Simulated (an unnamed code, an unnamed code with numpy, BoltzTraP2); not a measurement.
# GaN: band edges, effective masses and transport, part 2 of 2

Aim: where do the bands of GaN have their extrema, how heavy are electrons and holes, and what Seebeck coefficient follows?

unnamed code; DFT LDA, scalar-relativistic, plane waves, PAW.

So far, gap on the ground-state mesh (eV): step 2 (a first look on a coarse mesh) 1.73; step 3 (relaxing cell and atoms, k-mesh 10×10×10, smearing width 0.02 eV) 1.96; step 6 (k-mesh 10×10×10, smearing width 0.01 eV, other band count) 1.96. Also hole density-of-states mass at 300 K (m_e): step 7 (Boltzmann transport at constant relaxation time) 2.75.

## 8. The same bands in BoltzTraP2

BoltzTraP2 reads the same dense bands, as an independent check.

This step: DFT LDA, scalar-relativistic, plane waves, PAW; rigid bands, constant relaxation time (BoltzTraP2 26.3.1).

Launch:

```bash
$ btp2 -vv -n 2 interpolate -m 3 -e -0.2 -E 0.2 boltztrap.boltztrap
$ btp2 -vv -n 2 integrate interpolation.bt2 300:801:250
```

Wall time 6.5 s (2 threads of Arm Neoverse V1, shared host); peak memory 0.41 GiB; 7.2 s of CPU time.

Resolved: 1.6 or more steps of the interpolation mesh to the thermal or Fermi wavevector, and some 400 points in the thermal shell; interpolated between the rows of .condtens and .halltens to the stated doping; x, y and z agree. Transport, by row:

```csv
T (K),"doping (cm^-3, + holes)",mu - E_VBM (eV),S x (uV/K),sigma/tau x (1/(Ω m s)),kappa_e/tau x (W/(m K s)),"R_H xyz, B along z (cm³/C)",resolved by the mesh
300,-1.00e21,3.122,-6.4,6.70e19,4.04e14,-0.00558,no
300,-3.00e20,2.609,4.5,2.48e19,1.93e14,-0.0218,no
300,-1.00e20,2.319,-37.2,9.65e18,9.24e13,-0.0706,no
300,-3.00e19,2.128,-31.6,3.38e18,2.95e13,-0.239,no
300,-1.00e19,2.039,-120.8,1.39e18,8.71e12,-0.624,no
300,-1.00e18,1.944,-282.9,1.52e17,7.25e11,-6.06,no
300,1.00e18,0.1234,634.1,3.20e16,1.61e11,6.36,yes
300,1.00e19,0.0632,435.7,3.21e17,1.63e12,0.635,yes
300,3.00e19,0.0334,341.1,9.68e17,4.95e12,0.211,yes
300,1.00e20,-0.0028,238.1,3.26e18,1.73e13,0.0631,yes
300,3.00e20,-0.0451,150.6,9.60e18,5.81e13,0.0205,no
300,1.00e21,-0.122,81.9,3.14e19,2.01e14,0.00572,no
550,-1.00e21,3.118,-17.7,6.19e19,8.06e14,-0.00605,yes
550,-3.00e20,2.606,-27.4,2.55e19,3.46e14,-0.021,no
550,-1.00e20,2.311,-56.2,1.08e19,1.41e14,-0.0631,no
550,-3.00e19,2.119,-102.7,3.63e18,4.62e13,-0.216,no
550,-1.00e19,2.017,-170.2,1.34e18,1.43e13,-0.624,no
550,-1.00e18,1.882,-356,1.40e17,1.37e12,-6.21,no
550,1.00e18,0.2707,705.4,3.16e16,3.06e11,5.98,yes
550,1.00e19,0.161,507.2,3.16e17,3.08e12,0.598,yes
550,3.00e19,0.1079,412.9,9.46e17,9.29e12,0.199,yes
550,1.00e20,0.047,310.6,3.15e18,3.14e13,0.0593,yes
550,3.00e20,-0.0157,220.4,9.38e18,9.67e13,0.0194,yes
550,1.00e21,-0.1086,131.7,3.06e19,3.39e14,0.00558,yes
800,-1.00e21,3.109,-29.3,6.09e19,1.24e15,-0.00615,yes
800,-3.00e20,2.599,-43.5,2.54e19,4.85e14,-0.0209,yes
800,-1.00e20,2.3,-77.5,1.07e19,1.88e14,-0.0627,no
800,-3.00e19,2.101,-140.8,3.59e18,5.96e13,-0.212,no
800,-1.00e19,1.983,-216.9,1.27e18,1.97e13,-0.632,no
800,-1.00e18,1.804,-406.7,1.32e17,1.93e12,-6.29,no
800,1.00e18,0.4331,752.6,3.08e16,4.38e11,5.74,yes
800,1.00e19,0.274,554.4,3.08e17,4.42e12,0.574,yes
800,3.00e19,0.1973,460,9.24e17,1.33e13,0.191,yes
800,1.00e20,0.1112,357.2,3.07e18,4.45e13,0.0571,yes
800,3.00e20,0.0266,265.3,9.18e18,1.36e14,0.0188,yes
800,1.00e21,-0.0866,171,3.01e19,4.69e14,0.00548,yes
```

Where its mesh resolves the carriers it lies within 3 µV/K of the own sums, in the mean over directions.

## 9. Transport again, with the gap or the interpolation changed

A gap that is too small overstates the minority carriers when hot, so the conduction bands are shifted up rigidly.

This step: DFT LDA, scalar-relativistic, plane waves, PAW (unnamed code with numpy post-processing).

Numbers from this step:

* gap used: 3.23 eV

Mean of the diagonal. Seebeck coefficient against n-type doping:

```csv
n-type doping (cm^-3),300 K (μV/K),600 K (μV/K),900 K (μV/K)
1.0e17,-469,-565,-622
1.0e18,-275,-368,-424
3.0e18,-189,-276,-332
1.0e19,-,-183,-234
3.0e19,-60.1,-112,-154
1.0e20,-28.9,-58.2,-85.9
3.0e20,-15.8,-32.6,-48.9
1.0e21,-9,-,-
```

Mean of the diagonal. The Seebeck coefficient by p-type doping:

```csv
p-type doping (cm^-3),300 K (μV/K),600 K (μV/K),900 K (μV/K)
1.0e17,832,916,967
1.0e18,634,717,769
3.0e18,539,623,674
1.0e19,436,519,570
3.0e19,342,425,476
1.0e20,240,322,373
3.0e20,154,231,281
1.0e21,80.1,141,185
```

Settings: bands on 24×24×24 points, 2526 star functions (5 a point), sums on 120×120×120; conduction bands shifted by 1.27 eV, to a gap of 3.23 eV (a typed value near the measured gaps).

For p-type 1e18 cm⁻³ at 900 K the Seebeck coefficient goes from 769 to 769 µV/K.

## 10. Another input tried

In this try the input is made faulty on purpose, to show what that does.

An input tried on the way.

This step: DFT LDA, scalar-relativistic, plane waves, PAW (unnamed code).

input.yaml

```yaml
crystal:
  lattice:
    - [0.0, 2.2277008339, 2.2277008339]
    - [2.2277008339, 0.0, 2.2277008339]
    - [2.2277008339, 2.2277008339, 0.0]
  atoms:
    - { symbol: Ga, position: [0.0, 0.0, 0.0] }
    - { symbol: "N", position: [0.25, 0.25, 0.25] }
kpoints:
  mp_grid: { grid: [10, 10, 10] }
hamiltonian:
  xc: lda
scf:
  occupations: { method: fixed }
output:
  forces: true
  stress: true
  eigenvalues: true
phonons:
  method: dfpt
  qpoints: [[0, 0, 0]]
  electron_phonon_deformation_potentials: { window_half_width: 1.0 }
```

Launch:

```bash
$ dft run input.yaml --threads 2 --pin off --max-ram 5120MiB --backend cpu --events-out ev --progress --plain --runs-dir out
```

It took 0.01 s on 2 threads; peak memory 0.31 GiB.

The program refused the input before any cycle.

The program's message: “Error: phonons.electron_phonon_deformation_potentials: without scf.occupations: <smearing|tetrahedron|explicit> — under fixed occupations the pass over k and k+q converges the filled bands alone, so t …”

The fault put into the input: the export needs empty bands converged at k and k + q, which fixed occupations do not give.

## 11. A request that does not fit

Edit input.yaml of step 10 so:

```diff
@@ -19,4 +19,3 @@
 phonons:
-  method: dfpt
-  qpoints: [[0, 0, 0]]
-  electron_phonon_deformation_potentials: { window_half_width: 1.0 }
+  electrical_resistivity: { temperatures: [300] }
+  qmesh: [2, 2, 2]
```

Elapsed: 0.01 s, on 2 threads; peak memory 0.31 GiB.

The program refused the input before any cycle.

The program's message: “Error: phonons.electrical_resistivity with scf.occupations: <method: fixed | width below 1e-15 eV> — under fixed occupations no state is partly filled, and the resistivity is of the states about the F …”

The fault put into the input: a metal's resistivity asked of a crystal with a gap.

## 12. What came out

| Item | Value |
| --- | --- |
| gap | 1.955 eV, direct |
| valence-band maximum | Γ |
| conduction-band minimum | Γ |
| electron masses (mₑ) | 0.177, 0.177, 0.177 |
| hole masses along [100], from the top branch down (mₑ) | 0.849, 0.849, 0.181 |
| hole masses along [111], from the top branch down (mₑ) | 1.91, 1.91, 0.146 |
| Seebeck coefficient at 300 K, p-type 1e19 cm⁻³ (x, y, z) | 436, 436, 436 µV/K |

**Reading.** GaN has a direct gap of 1.96 eV at this level, from Γ to Γ, with conductivity masses of 0.18 mₑ (from the curvature) for electrons and 0.88 mₑ (thermal average) for holes. The conduction valley is nearly isotropic. The valence top is 3-fold degenerate, so holes have several branches whose masses depend on direction. Spin–orbit coupling, left out here, would split a branch off, which lowers the hole density of states and the p-type Seebeck coefficient. At 1e20 cm⁻³ and 300 K the power factor over τ is larger for holes, by a factor of 20; equal relaxation times are assumed, which favours heavy bands. BoltzTraP2 and the finer own interpolation differ by 0 µV/K in the median over 4 shared points, 2 at most. In a two-band k·p picture mₑ/m* = 1 + E_P/E_g, which gives a Kane energy of 9 eV: the mass scales with the gap, so a level that opens the gap makes the electrons heavier. Between 1e17 and 1e18 cm⁻³ the Seebeck coefficient of holes falls by 198 µV/K, the (k/e) ln 10 = 198 µV/K a decade of a non-degenerate gas. Semilocal functionals usually give gaps that are too small, and light masses that are too light along with them. Spin–orbit coupling is left out, which can shift and split bands of the heavier elements.

[Launcher and loader lines and one remark on files are left out of these logs.]

[Logs are printed without paths, hosts, clocks, repeated set-up lines and the standing remarks that a program may print on its own settings, such as how far it seeks lower states.]

[Hosts, paths, dates, database ids (printed as entryN), source tags and the programs' standing remarks are cut or masked in the printed files.]
